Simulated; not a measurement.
# From LDA to G0W0: MgSiN2 (Pna2_1)

Wanted: the gap of MgSiN2 (Pna2_1) with a many-body correction, and the time that it takes.

Method: LDA, then G0W0 on it, plane waves, PAW.

### 1. Starting point

The structure is orthorhombic, space group Pna2_1 (No. 33). Conventional cell: a = 5.271 Å, b = 6.469 Å, c = 4.984 Å, α = 90.00°, β = 90.00°, γ = 90.00°. Nearest to Mg lie 4 N at 2.06 to 2.13 Å. Nearest to Si lie 4 N at 1.73 to 1.77 Å. N has 2 Si at 1.73 to 1.74 Å and 2 Mg at 2.06 to 2.07 Å nearest. Nearest to N lie 2 Si at 1.76 to 1.77 Å and 2 Mg at 2.10 to 2.13 Å. Farther neighbours and most contacts between anions are not listed.

Coordinates:

```cif
data_structure
_symmetry_space_group_name_H-M 'P 1'
_symmetry_Int_Tables_number 1
_cell_length_a 5.2708
_cell_length_b 6.4692
_cell_length_c 4.9840
_cell_angle_alpha 90.000
_cell_angle_beta 90.000
_cell_angle_gamma 90.000
_cell_volume 169.94
loop_
_atom_site_label
_atom_site_type_symbol
_atom_site_fract_x
_atom_site_fract_y
_atom_site_fract_z
_atom_site_occupancy
Mg1 Mg 0.08448 0.62255 0.98660 1
Mg2 Mg 0.91552 0.37745 0.48660 1
Mg3 Mg 0.41552 0.12255 0.48660 1
Mg4 Mg 0.58448 0.87745 0.98660 1
Si5 Si 0.06930 0.12490 0.00000 1
Si6 Si 0.93070 0.87510 0.50000 1
Si7 Si 0.43070 0.62490 0.50000 1
Si8 Si 0.56930 0.37510 0.00000 1
N9 N 0.04855 0.09562 0.34720 1
N10 N 0.95145 0.90438 0.84720 1
N11 N 0.45145 0.59562 0.84720 1
N12 N 0.54855 0.40438 0.34720 1
N13 N 0.10859 0.65527 0.41020 1
N14 N 0.89141 0.34473 0.91020 1
N15 N 0.39141 0.15527 0.91020 1
N16 N 0.60859 0.84473 0.41020 1
```

The cell and positions come from the Crystallography Open Database and are kept as given unless a step says otherwise.

The logs state that the PAW files were generated under PBE.

### 2. The LDA band structure

Levels along a band path and on the mesh show where this functional puts the band edges.

This step: DFT, LDA, plane waves, PAW; PAW set soft_1.

input.yaml

```yaml
crystal:
  lattice:
    - [5.27078, 0.0, 0.0]
    - [0.0, 6.46916, 0.0]
    - [0.0, 0.0, 4.98401]
  atoms:
    - { symbol: Mg, position: [0.08448, 0.62255, 0.9866] }
    - { symbol: Mg, position: [0.91552, 0.37745, 0.4866] }
    - { symbol: Mg, position: [0.41552, 0.12255, 0.4866] }
    - { symbol: Mg, position: [0.58448, 0.87745, 0.9866] }
    - { symbol: Si, position: [0.0693, 0.1249, 0.0] }
    - { symbol: Si, position: [0.9307, 0.8751, 0.5] }
    - { symbol: Si, position: [0.4307, 0.6249, 0.5] }
    - { symbol: Si, position: [0.5693, 0.3751, 0.0] }
    - { symbol: "N", position: [0.04855, 0.09562, 0.3472] }
    - { symbol: "N", position: [0.95145, 0.90438, 0.8472] }
    - { symbol: "N", position: [0.45145, 0.59562, 0.8472] }
    - { symbol: "N", position: [0.54855, 0.40438, 0.3472] }
    - { symbol: "N", position: [0.10859, 0.65527, 0.4102] }
    - { symbol: "N", position: [0.89141, 0.34473, 0.9102] }
    - { symbol: "N", position: [0.39141, 0.15527, 0.9102] }
    - { symbol: "N", position: [0.60859, 0.84473, 0.4102] }
kpoints:
  mp_grid: { grid: [4, 4, 6] }
  band_path:
    path:
      - [[0.0, 0.0, 0.0], [0.5, 0.0, 0.0], [0.5, 0.5, 0.0], [0.0, 0.5, 0.0], [0.0, 0.0, 0.0], [0.0, 0.0, 0.5], [0.5, 0.0, 0.5], [0.5, 0.5, 0.5], [0.0, 0.5, 0.5], [0.0, 0.0, 0.5]]
      - [[0.5, 0.0, 0.0], [0.5, 0.0, 0.5]]
      - [[0.0, 0.5, 0.0], [0.0, 0.5, 0.5]]
      - [[0.5, 0.5, 0.0], [0.5, 0.5, 0.5]]
    npoints: 10
hamiltonian:
  xc: lda
  pseudopotentials: { kind: paw, paw: { folder: soft_1 }, xc_functional: pbe }
scf:
  occupations: { method: fermi_dirac, width: 0.02 }
  n_extra_bands: 9
output:
  eigenvalues: true
  write_density: true
  write_potential: true
  elf: true
  volumetric_format: npy
```

Started as:

```bash
dft run input.yaml --threads 3 --pin off --max-ram 92160MiB --backend cuda --events-out ev --progress --plain --runs-dir out --devices 1 --max-vram 13GiB
```

Numbers of over 12 decimals in the logs are rounded to 6 here.

What it wrote:

```text
scf.n_extra_bands = 9 over 48 filled bands (N_el = 96.0): the run solves 57 bands
GPUs: using 1 of 1 available (devices: 1).
Engine: dft, x86_64-unknown-linux-gnu
Pseudopotentials: kind: paw
Pseudopotential: Mg, paw, valence charge 10, recommended cutoff 420 eV (normal), soft_1/Mg.paw
Pseudopotential: Si, paw, valence charge 4, recommended cutoff 420 eV (normal), soft_1/Si.paw
Pseudopotential: N, paw, valence charge 5, recommended cutoff 420 eV (normal), soft_1/N.paw
Functional definition: SPW92
  exchange = slater_x
  correlation = pw_c
device memory: the entry about to start is reckoned to put 3.9 GiB on a device that reports 69.5 GiB free (of which the cap on the GPU budget leaves the run 13.0 GiB)
GPU FFT provider: cuFFT
GPU libraries: cuBLAS 13.8.2, cuFFT 12.4.0, cuSOLVER 12.3.4
Crystal: 16 atoms, lattice volume = 169.942 Å³
Basis set: ecut = 420 eV, 3341 PW (Γ)
Bands: 57, of which v1, the nominal top of the filled ones, is band 48 counted from 1 (47 counted from 0)
Symmetry: 4 space group operations
Space group: Pna21 (ITA 33), of the structure as read, at distance tolerance 5.5e-5 Å
k-points: 36 of 96 (time reversal used)
Non-local potential: Mg, projectors of the file, l = 0: 3, l = 1: 2, l = 2: 1
Non-local potential: Si, projectors of the file, l = 0: 2, l = 1: 2, l = 2: 1
Non-local potential: N, projectors of the file, l = 0: 2, l = 1: 2, l = 2: 1
PAW form: soft (Blöchl's): semilocal exchange-correlation on the pseudo side does not see the compensation charge
PAW frozen core: Mg, regenerated for the run's functional, and the local potential with it (the file was generated under x = pbe(κ = 0.804, μ = 0.219515), c = pbe(β = 0.066725))
PAW frozen core: Si, regenerated for the run's functional, and the local potential with it (the file was generated under x = pbe(κ = 0.804, μ = 0.219515), c = pbe(β = 0.066725))
PAW frozen core: N, regenerated for the run's functional, and the local potential with it (the file was generated under x = pbe(κ = 0.804, μ = 0.219515), c = pbe(β = 0.066725))
PAW one-centre angular grid: Mg, 110 points (default); XC on 64 Gauss nodes
PAW one-centre angular grid: Si, 110 points (default); XC on 64 Gauss nodes
PAW one-centre angular grid: N, 110 points (default); XC on 64 Gauss nodes
Initial density: superposition of atomic densities (chi_scale 0.1, normalization cell, long waves kept (reshape's long-wave potential 0.02 eV rms))
Initial wavefunctions: pseudopotential atomic-orbital guess
GPU buffer pool allocated for 58320 grid points (all kernels)
GPU transforms: local potential and band sums: pruned to the plane-wave sphere, on 36×45×36
Functional: x = slater, c = lda
SCF iter   1: F=—  HF=-13061.458315 eV  |F-HF|=—  |Δ(HF+E_count)|=         —  Δρ=1.16e-1  dr2=2.56e1  ethr=3.10e-3  ⟨swp⟩=8.5  Hψ=9524  notcnv=0
preconditioner: auto → Resta (q_TF=auto, 2.481 Å⁻¹)  ε∞=4.1  [insulator: Δε(μ)=5.051 eV  Ē_g=13.041 eV  σ=0.020 eV  W_gap=1.00  n_scr=38 (ndim 8)  ℏωp=22.8 eV  f_vac=0.000  D(μ)=0.00/eV (n_scr^D=0)  ε∞_Penn≈4.1]
SCF iter   2: F=—  HF=-13054.076519 eV  |F-HF|=—  |Δ(HF+E_count)|=    7.38e0  Δρ=4.38e-2  dr2=2.28e0  ethr=3.10e-3  ⟨swp⟩=4.3  Hψ=5368  notcnv=0  defer=88
SCF iter   3: F=—  HF=-13053.525321 eV  |F-HF|=—  |Δ(HF+E_count)|=   5.51e-1  Δρ=2.03e-2  dr2=5.31e-1  ethr=2.38e-3  ⟨swp⟩=2.0  Hψ=2211  notcnv=0  defer=88
SCF iter   4: F=—  HF=-13053.396678 eV  |F-HF|=—  |Δ(HF+E_count)|=   1.29e-1  Δρ=2.12e-3  dr2=7.38e-3  ethr=5.53e-4  ⟨swp⟩=2.9  Hψ=3037  notcnv=0  defer=88
SCF iter   5: F=—  HF=-13053.397649 eV  |F-HF|=—  |Δ(HF+E_count)|=   9.72e-4  Δρ=8.72e-4  dr2=1.03e-3  ethr=7.68e-6  ⟨swp⟩=2.5  Hψ=3782  notcnv=0  defer=88
SCF iter   6: F=—  HF=-13053.397495 eV  |F-HF|=—  |Δ(HF+E_count)|=   1.54e-4  Δρ=5.14e-4  dr2=4.35e-4  ethr=1.07e-6  ⟨swp⟩=2.0  Hψ=3116  notcnv=0  defer=88
SCF iter   7: F=—  HF=-13053.397458 eV  |F-HF|=—  |Δ(HF+E_count)|=   3.71e-5  Δρ=7.32e-5  dr2=5.51e-6  ethr=4.53e-7  ⟨swp⟩=2.0  Hψ=2978  notcnv=0  defer=88
SCF iter   8: F=—  HF=-13053.397582 eV  |F-HF|=—  |Δ(HF+E_count)|=   1.24e-4  Δρ=1.59e-5  dr2=3.02e-7  ethr=5.73e-9  ⟨swp⟩=2.2  Hψ=3385  notcnv=0  defer=88
SCF iter   9: F=-13053.397582 eV  HF=-13053.397582 eV  |F-HF|=1.48e-9  |Δ(HF+E_count)|=   1.96e-8  Δρ=2.88e-6  dr2=1.48e-8  ethr=1.04e-10  ⟨swp⟩=13.0  Hψ=7857  notcnv=0
SCF 1 converged in 9 iterations: F = -13053.397582 eV  dr2 = 1.48e-8
  greatest PAW one-centre occupation: 1.000 electrons in one spin orbital (limit 2), on the Mg atom at site 3 (counted from 0), in its partial waves of l = 1
device memory: the entry about to start is reckoned to put 3.3 GiB on a device that reports 67.2 GiB free (of which the cap on the GPU budget leaves the run 13.0 GiB)
NSCF: frozen V_eff on 124 k-points
SCF converged after 9 iterations
Free energy (F): -13053.397582 eV
Harris-Foulkes:  -13053.397582 eV  (|F-HF|=1.48e-9)
Internal energy: -13053.397582 eV  (E = F + TS)
E sigma→0 (E₀):  -13053.397582 eV
Fermi energy:    9.702214 eV
--- Per-component energies (eV) ---
  E_band       = -1169.506985
  E_kinetic    = 1517.975050
  E_local      = -8067.926865  (includes V_loc(G=0)·N_el)
  E_nonlocal   = 1158.407363
  E_hartree    = 2760.840619
  E_xc         = -815.123335
  E_vxc        = -948.732238  (∫ρ·V_xc dr)
  E_paw        = -4009.390886  (= ΣΔE_a)
  E_vpaw       = -350.921696  (= ΣTr[D̂ρ^β])
  E_aug_tail   = 0.006646  (compensation charges beyond the density's cutoff)
  E_ewald      = -5599.765767
  E_core_change = 1.579593  (= ΣΔE_core)
  E_smearing   = -0.000000  (= −TS)
  E_closure    = 0.000000  (closes the sum)
  Σ components = -13053.397582   (vs F -13053.397582, Δ=0.00e0)
--- Band table (eV; the first three rows and the last of 36) ---
  k-point 0: bands = [... 44 lower, 6.9953, 7.0449, 7.1391, 7.1915, 11.7596, 12.9344, 13.0916, 13.4921, ... 5 higher]
  k-point 1: bands = [... 44 lower, 6.8011, 6.9509, 6.9807, 7.2887, 12.1515, 12.6305, 13.0623, 13.7421, ... 5 higher]
  k-point 2: bands = [... 44 lower, 6.8105, 6.8342, 6.9534, 7.4050, 12.5059, 12.8860, 13.0473, 14.0217, ... 5 higher]
  k-point 35: bands = [... 44 lower, 7.1973, 7.1973, 7.2440, 7.2440, 12.9400, 12.9400, 13.7555, 13.7555, ... 5 higher]
```

Wall time 18 s (1 × NVIDIA H100 80GB HBM3 (shared by 6 runs) with 3 threads of AMD EPYC 7R13 (Zen 3), shared host); peak memory 1 GiB.

In the SCF lines HF is the Harris–Foulkes energy and dr2 the Hartree energy of the density residual, in eV; the loop may stop once dr2 is under the threshold and the program's other checks hold. Hψ counts applications of the Hamiltonian.

This step gave:

| Property | Result |
| --- | --- |
| filled bands | 48 |
| gap | 4.129 eV |
| valence top at | T |
| conduction bottom at | Γ |
| least direct gap | 4.568 eV |

Over mesh and path the gap is 4.129 eV, from k = (0.000, 0.500, 0.500) to k = Γ. The least direct gap found is 4.568 eV, at k = Γ.

Electronic bands along the path, in eV, zero at the top of the highest nominally filled band:

| point | band 45 | band 46 | band 47 | band 48 | band 49 | band 50 | band 51 | band 52 |
| --- | --- | --- | --- | --- | --- | --- | --- | --- |
| Γ | -0.64 | -0.59 | -0.49 | -0.44 | 4.13 | 5.30 | 5.46 | 5.86 |
| halfway | -0.75 | -0.56 | -0.49 | -0.44 | 4.76 | 5.41 | 5.77 | 5.96 |
| X | -0.46 | -0.46 | -0.42 | -0.42 | 5.03 | 5.03 | 5.96 | 5.96 |
| halfway | -0.57 | -0.57 | -0.40 | -0.40 | 5.39 | 5.39 | 6.05 | 6.05 |
| S | -0.67 | -0.67 | -0.41 | -0.41 | 6.01 | 6.01 | 6.31 | 6.31 |
| halfway | -0.84 | -0.84 | -0.45 | -0.45 | 5.49 | 5.49 | 5.78 | 5.78 |
| Y | -0.81 | -0.81 | -0.76 | -0.76 | 5.03 | 5.03 | 5.75 | 5.75 |
| halfway | -0.84 | -0.73 | -0.58 | -0.56 | 4.66 | 5.07 | 5.26 | 6.40 |
| Γ | -0.64 | -0.59 | -0.49 | -0.44 | 4.13 | 5.30 | 5.46 | 5.86 |
| halfway | -0.83 | -0.75 | -0.67 | -0.26 | 4.86 | 4.89 | 5.43 | 6.36 |
| Z | -0.68 | -0.68 | -0.44 | -0.44 | 5.22 | 5.22 | 5.85 | 5.85 |
| halfway | -0.63 | -0.63 | -0.43 | -0.43 | 5.27 | 5.27 | 5.77 | 5.77 |
| U | -0.49 | -0.49 | -0.49 | -0.49 | 5.28 | 5.28 | 5.28 | 5.28 |
| halfway | -0.51 | -0.51 | -0.40 | -0.40 | 5.18 | 5.18 | 5.71 | 5.71 |
| R | -0.43 | -0.43 | -0.39 | -0.39 | 5.31 | 5.31 | 6.12 | 6.12 |
| halfway | -0.78 | -0.78 | -0.13 | -0.13 | 5.44 | 5.44 | 6.03 | 6.03 |
| T | -0.77 | -0.77 | 0.00 | 0.00 | 5.85 | 5.85 | 6.39 | 6.39 |
| halfway | -0.74 | -0.74 | -0.14 | -0.14 | 5.53 | 5.53 | 6.07 | 6.07 |
| Z | -0.68 | -0.68 | -0.44 | -0.44 | 5.22 | 5.22 | 5.85 | 5.85 |
| jump to X | -0.46 | -0.46 | -0.42 | -0.42 | 5.03 | 5.03 | 5.96 | 5.96 |
| halfway | -0.52 | -0.52 | -0.41 | -0.41 | 5.15 | 5.15 | 5.41 | 5.41 |
| U | -0.49 | -0.49 | -0.49 | -0.49 | 5.28 | 5.28 | 5.28 | 5.28 |
| jump to Y | -0.81 | -0.81 | -0.76 | -0.76 | 5.03 | 5.03 | 5.75 | 5.75 |
| halfway | -0.88 | -0.88 | -0.37 | -0.37 | 5.52 | 5.52 | 5.85 | 5.85 |
| T | -0.77 | -0.77 | 0.00 | 0.00 | 5.85 | 5.85 | 6.39 | 6.39 |
| jump to S | -0.67 | -0.67 | -0.41 | -0.41 | 6.01 | 6.01 | 6.31 | 6.31 |

Electrostatic potential energy in the ac plane at fractional y = 0.125, with atoms of Mg and Si and N within 0.2 Å of it. With pseudopotentials it is smooth inside the atoms' cores, unlike the true potential.

Ten even steps from '_' (-49 eV) to '@' (12 eV), each cell a mean:
```
==++--****....++@@@@@@@@@@%%==
====++##**::..++@@@@@@@@@@@@##
%%##%%@@%%**++%%@@@@@@@@@@@@@@
@@@@@@@@@@@@@@@@@@@@@@@@@@@@@@
@@@@@@@@@@%%##%%@@@@@@@@@@@@@@
@@@@@@@@##--..--##@@@@@@@@@@@@
@@@@@@@@++______++%%@@@@@@@@@@
++++##%%**______++%%@@@@@@@@%%
....++%%%%==::==##@@@@@@@@@@++
::::**@@@@%%%%%%@@@@@@@@@@@@**
****%%@@@@@@@@@@@@@@@@@@@@@@%%
**++##%%@@@@@@@@@@@@@@@@@@@@%%
--====##@@@@@@@@@@@@@@@@@@%%++
++##==++%%**++%%@@@@@@@@@@%%==
```
Columns run along a (5.3 Å; values clipped at the 3rd and 97th percentile), rows up along c (5.0 Å). Atoms in or near the plane, at fractional coordinates: Mg at (0.42, 0.49), Si at (0.07, 0.00), N at (0.05, 0.35), N at (0.39, 0.91).

Valence density in the ac plane at fractional y = 0.125, with atoms of Mg and Si and N within 0.2 Å of it. It is the smooth field of the valence electrons, not physical close to the nuclei.

Ten steps, logarithmic in the rise over the least value, from '0' (0 e/Å³) to '9' (22 e/Å³), each cell a mean:
```
112345642100011
111345542100011
111234432000001
000112221000000
000001110000000
110015751000000
222128983000012
443228983000023
654214641000124
554210000000024
443200000000013
332111100000012
211222221000011
101234432000011
```
Columns run along a (5.3 Å), rows up along c (5.0 Å). Atoms in or near the plane, at fractional coordinates: Mg at (0.42, 0.49), Si at (0.07, 0.00), N at (0.05, 0.35), N at (0.39, 0.91).

(Continued in part 2 of 2.)

[Paths, hosts, dates, memory and timing lines, banners, echoed tables and standing remarks are left out of the program output.]

[Logs are printed without paths, hosts, clocks, repeated set-up lines and the standing remarks that a program may print on its own settings, such as how far it seeks lower states.]

[Runs of the session that timed out or met a known fault of the program may be left out.]

[Cells called generated may have been cut or substituted from an entry of the Crystallography Open Database or the Materials Project.]

[Hosts, paths, dates, database ids (printed as entryN), source tags and the programs' standing remarks are cut or masked in the printed files.]

[Where an RPA ε∞ is given, it is that of the G0W0 mesh and is not shown converged in it. Names of k-points follow the symmetry that the program found, which can be lower than the space group named. Band edges on a path are those of the sampled points; other points can move an edge, and change direct to indirect where valleys lie close.]

[Hybrid gaps are those of their k-mesh and are not shown converged in it.]
